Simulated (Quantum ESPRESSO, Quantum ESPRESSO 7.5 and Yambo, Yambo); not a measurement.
## Excitons of SnS2 (P-3m1): kernels and approximations

Aim: follow the lowest exciton of SnS2 (P-3m1) as the mesh is refined.

Method: PBE and many-body steps on it, plane waves, in Quantum ESPRESSO 7.5 and Yambo 5.3.0.

### 1. Starting point

The structure is trigonal, space group P-3m1 (No. 164). Conventional cell: a = 3.646 Å, b = 3.646 Å, c = 5.893 Å, α = 90.00°, β = 90.00°, γ = 120.00°. Nearest to Sn lie 6 S at 2.58 Å. Nearest to S lie 3 Sn at 2.58 Å. Farther neighbours and most contacts between anions are not listed.

Geometry: measured lattice (from a paper); atoms relaxed with PBE; the structure entry is the Materials Project's. The runs that relaxed it are not among those shown.

### 2. Empty states on the mesh, 3×3×2 mesh, 117 bands

This step: Quantum ESPRESSO 7.5; DFT, PBE, plane waves, norm-conserving pseudopotentials.

The sums over transitions need many empty states on a uniform mesh; this step solves for them.

Input file pw.in:

```
&control
  calculation = 'nscf'
  prefix = 'x'
  outdir = 'o'
  pseudo_dir = 'pseudo'
/
&system
  ibrav = 0
  nat = 3
  ntyp = 2
  ecutwfc = 84.0
  nbnd = 117
  force_symmorphic = .true.
/
&electrons
  conv_thr = 1e-9
  electron_maxstep = 80
  diago_full_acc = .true.
  diago_thr_init = 5e-6
/
ATOMIC_SPECIES
  Sn 118.71 Sn.upf
  S 32.06 S.upf
CELL_PARAMETERS angstrom
  3.6455998776 0.0000000284 0.0000000000
  -1.8227999634 3.1571820918 0.0000000000
  0.0000000000 0.0000000000 5.8934000000
ATOMIC_POSITIONS crystal
  Sn 0.0000000000 0.0000000000 0.0000000000
  S 0.3333333333 0.6666666667 0.2527495428
  S 0.6666666667 0.3333333333 0.7472504572
K_POINTS automatic
  3 3 2 0 0 0
```

Command:

```sh
> OMP_NUM_THREADS=1 mpirun -n 8 pw.x -nk 4 -in pw.in > pw.out
```

The program printed:

```text
Program PWSCF v.7.5 starts

     This program is part of the open-source Quantum ESPRESSO suite
     for quantum simulation of materials; please cite
         "P. Giannozzi et al., J. Phys.:Condens. Matter 21 395502 (2009);
         "P. Giannozzi et al., J. Phys.:Condens. Matter 29 465901 (2017);
         "P. Giannozzi et al., J. Chem. Phys. 152 154105 (2020);
     in publications or presentations arising from this work. More details at

     Atomic positions and unit cell read from directory:
     o/x.save/

     Message from routine setup:
[...]
51.3272  51.8013  52.0656  52.7524  53.2977  53.7243  54.3649  55.2286
     [... 3 further rows ...]
    68.9548  69.5324  69.6048  70.2432  70.3209  70.6936  72.4925  72.6224
    73.0970  73.2621  73.3563  74.0656  74.1608

          k =-0.0000 0.3849-0.3093 (  5940 PWs)   bands (ev):

     [... further k-points ...]

     highest occupied, lowest unoccupied level (ev):     7.4434    9.3137

     XML data file, pseudopotentials, collected wavefunctions

=------------------------------------------------------------------------------=
   JOB DONE.
=------------------------------------------------------------------------------=
```

The job ended after 7.8 s (8 MPI ranks of Arm Neoverse V1, shared host; peak memory 0.62 GiB).

Numbers from this step:

```yaml
gap: 1.870 eV
k_of_the_valence_top: 0, 0, 0
k_of_the_conduction_bottom: 0, 0.3333, -0.5
least_direct_gap: 1.920 eV
k_points_computed: 6
lowest_point_of_the_top_converged_band_above_the_valence_top: 65.6509 eV
```

On this mesh the gap is 1.870 eV.

The density comes from a self-consistent run that is not shown.

### 3. Conversion and set-up

This step: Yambo 5.3.0; conversion and set-up on PBE, plane waves, norm-conserving pseudopotentials.

The states are converted to the many-body program's format and the q mesh is built.

Command:

```sh
> (cd o/x.save; p2y > p2y.log; mv SAVE ../..); yambo > setup.log
```

The program printed:

```text
 Yambo, version 5.3.0

 [02] CORE Variables Setup
 =========================

  [02.01] Unit cells
  ==================

  Cell kind             :  HCP
  Atoms in the cell     :  Sn  S
  number of Sn atoms    :  1
  number of S  atoms    :  2

  List of atomic masses
  Mass of Sn    :  118.7100
  Mass of S     :  32.06000

  List of atomic coordinates    : [cc]
  Sn1       :  0.000000  0.000000  0.000000  order 1
  S1       : -0.313360E-7   3.97747      2.81485     order 2
  S2       :  3.444593  1.988737  8.322063  order 3

[...]
IBZ Q-points                                      :   6
 BZ  Q-points                                      :  18

 K/Q-points units:
 rlu = crystal or reduced units; cc = cartesian coordinates; iku = interal k-units

 Q [1]          [rlu]:  0.000000  0.000000  0.000000
 Q [2]          [rlu]:  0.000000  0.000000 -0.500000
 Q [3]          [rlu]:  0.71465E-16  0.33333       0.0000
 Q [4]          [rlu]:  0.71465E-16  0.33333     -0.50000
 Q [5]          [rlu]:  0.333333  0.333333  0.000000
 Q [6]          [rlu]:  0.333333  0.333333 -0.500000

  [03.01] X indexes
  =================

   [03.01.01] Sigma indexes
   ========================

 [06] Game Over & Game summary
```

### 4. Screening and self-energy, 3×3×2 mesh, 117 bands, screening to 129.3 eV

Now the one-shot GW correction: screening in the RPA, then the self-energy of the levels asked for.

This step: G0W0 on PBE, plane waves, norm-conserving pseudopotentials.

Input file gw1.in:

```
HF_and_locXC
gw0
dyson
ppa
em1d
rim_cut
RandQpts= 1000000
RandGvec= 1 RL
EXXRLvcs= 84 Ry
VXCRLvcs= 336 Ry
Chimod= "HARTREE"
% BndsRnXp
 1 | 117 |
%
NGsBlkXp= 9.5 Ry
% LongDrXp
 1 | 1 | 1 |
%
% GbndRnge
 1 | 117 |
%
DysSolver= "n"
ExtendOut
PPAPntXp= 27.21138 eV
% QPkrange
 1 | 1 | 16 | 19 |
 4 | 4 | 16 | 19 |
%
```

Command:

```sh
> OMP_NUM_THREADS=1 mpirun -n 8 yambo -F gw1.in -J gw1 -C gw1 > gw1.log
```

The program printed:

```text
 Yambo, version 5.3.0

 [02] CORE Variables Setup
 =========================

  [... cell, symmetries and grids as in the set-up ...]

  [02.05] Energies & Occupations
  ==============================

  [X] === General ===
  [X] Electronic Temperature                        :  0.000000  0.000000 [eV K]
  [X] Bosonic    Temperature                        :  0.000000  0.000000 [eV K]
  [X] Finite Temperature mode                       : no
  [X] El. density                                   :  0.50124E+24 [cm-3]
[...]
QP @ state[ 1 ] b range                          :  16  19
   QP @ state[ 2 ] K range                          :   4   4
   QP @ state[ 2 ] b range                          :  16  19
   GF energies kind                                 : Perdew, Burke & Ernzerhof(X)+Perdew, Burke & Ernzerhof(C)
   GF WF`s kind                                     : Perdew, Burke & Ernzerhof(X)+Perdew, Burke & Ernzerhof(C)
   Xs energies kind                                 : Perdew, Burke & Ernzerhof(X)+Perdew, Burke & Ernzerhof(C)
   Xs WF`s kind                                     : Perdew, Burke & Ernzerhof(X)+Perdew, Burke & Ernzerhof(C)

 [11] Game Over & Game summary
```

This step gave:

| Quantity | Value |
| --- | --- |
| G0W0 gap on the points computed | 2.761 eV |
| starting gap on the mesh | 1.870 eV |
| k of the valence top | 0, 0, 0 |
| k of the conduction bottom | 0, 0.3333, -0.5 |
| least direct G0W0 gap on the computed points | 2.831 eV |

The gap on the mesh goes from 1.87 eV to 2.76 eV, a correction of +0.89 eV.

The gap opens by 0.890 eV; the next steps shift the empty bands rigidly by 0.911 eV, the correction at the start's least direct gap.

### 5. Empty states on the mesh, 3×3×2 mesh, 32 bands

This step: Quantum ESPRESSO 7.5; DFT, PBE, plane waves, norm-conserving pseudopotentials.

pw.in, as its differences from that of step 2:

```diff
@@ -11,3 +11,3 @@
   ecutwfc = 84.0
-  nbnd = 117
+  nbnd = 32
   force_symmorphic = .true.
```

Command:

```sh
> OMP_NUM_THREADS=1 mpirun -n 8 pw.x -nk 4 -in pw.in > pw.out
```

The program printed:

```text
[banner, memory and clock lines left out]
Program PWSCF v.7.5 starts

     Atomic positions and unit cell read from directory:
     o/x.save/

     Message from routine setup:
     using ibrav=0 with symmetry is DISCOURAGED, use correct ibrav instead

     bravais-lattice index     =            0
     lattice parameter (alat)  =       6.8892  a.u.
     unit-cell volume          =     457.7530 (a.u.)^3
     number of atoms/cell      =            3
     number of atomic types    =            2
     number of electrons       =        34.00
[...]
7.4434   9.3638  11.1719  12.9221  12.9221  16.3131  16.9771  16.9771
[...]
k = 0.0000 0.0000-0.3093 (  5936 PWs)   bands (ev):

[...]
k =-0.0000 0.3849 0.0000 (  5960 PWs)   bands (ev):

[...]
7.2663   9.5750  12.1332  13.6021  13.7409  14.5681  16.8818  17.9280
    18.6736  19.4724  20.2896  21.1932  22.2887  22.3776  24.5572  24.7497

          k =-0.0000 0.3849-0.3093 (  5940 PWs)   bands (ev):

     [... further k-points ...]

     highest occupied, lowest unoccupied level (ev):     7.4434    9.3137

     XML data file, pseudopotentials, collected wavefunctions
```

Run time: 2.3 s. Hardware: 8 MPI ranks; peak memory 0.4 GiB.

This step gave:

- gap: 1.870 eV
- k of the valence top: 0, 0, 0
- k of the conduction bottom: 0, 0.3333, -0.5
- least direct gap: 1.920 eV
- k points computed: 6
- lowest point of the top converged band, above the valence top: 14.13 eV

On this mesh the gap is 1.870 eV.

### 6. Conversion and set-up

This step: Yambo 5.3.0; conversion and set-up on PBE, plane waves, norm-conserving pseudopotentials.

Command:

```sh
> (cd o/x.save; p2y > p2y.log; mv SAVE ../..); yambo > setup.log
```

The program printed:

```text
 Yambo, version 5.3.0

 [02] CORE Variables Setup
 =========================

  [02.01] Unit cells
  ==================

  Cell kind             :  HCP
  Atoms in the cell     :  Sn  S
  number of Sn atoms    :  1
  number of S  atoms    :  2

  List of atomic masses
  Mass of Sn    :  118.7100
  Mass of S     :  32.06000

  List of atomic coordinates    : [cc]
  Sn1       :  0.000000  0.000000  0.000000  order 1
  S1       : -0.313360E-7   3.97747      2.81485     order 2
  S2       :  3.444593  1.988737  8.322063  order 3

[...]
IBZ Q-points                                      :   6
 BZ  Q-points                                      :  18

 K/Q-points units:
 rlu = crystal or reduced units; cc = cartesian coordinates; iku = interal k-units

 Q [1]          [rlu]:  0.000000  0.000000  0.000000
 Q [2]          [rlu]:  0.000000  0.000000 -0.500000
 Q [3]          [rlu]:  0.71465E-16  0.33333       0.0000
 Q [4]          [rlu]:  0.71465E-16  0.33333     -0.50000
 Q [5]          [rlu]:  0.333333  0.333333  0.000000
 Q [6]          [rlu]:  0.333333  0.333333 -0.500000

  [03.01] X indexes
  =================

   [03.01.01] Sigma indexes
   ========================

 [06] Game Over & Game summary
```

(Continued in part 2 of 4.)

[Paths, hosts, dates, memory and timing lines, banners, echoed tables and standing remarks are left out of the program output.]

[Logs are printed without paths, hosts, clocks, repeated set-up lines and the standing remarks that a program may print on its own settings, such as how far it seeks lower states.]

[Runs of the session that timed out or met a known fault of the program may be left out.]

[Hosts, paths, dates, database ids (printed as entryN), source tags and the programs' standing remarks are cut or masked in the printed files.]
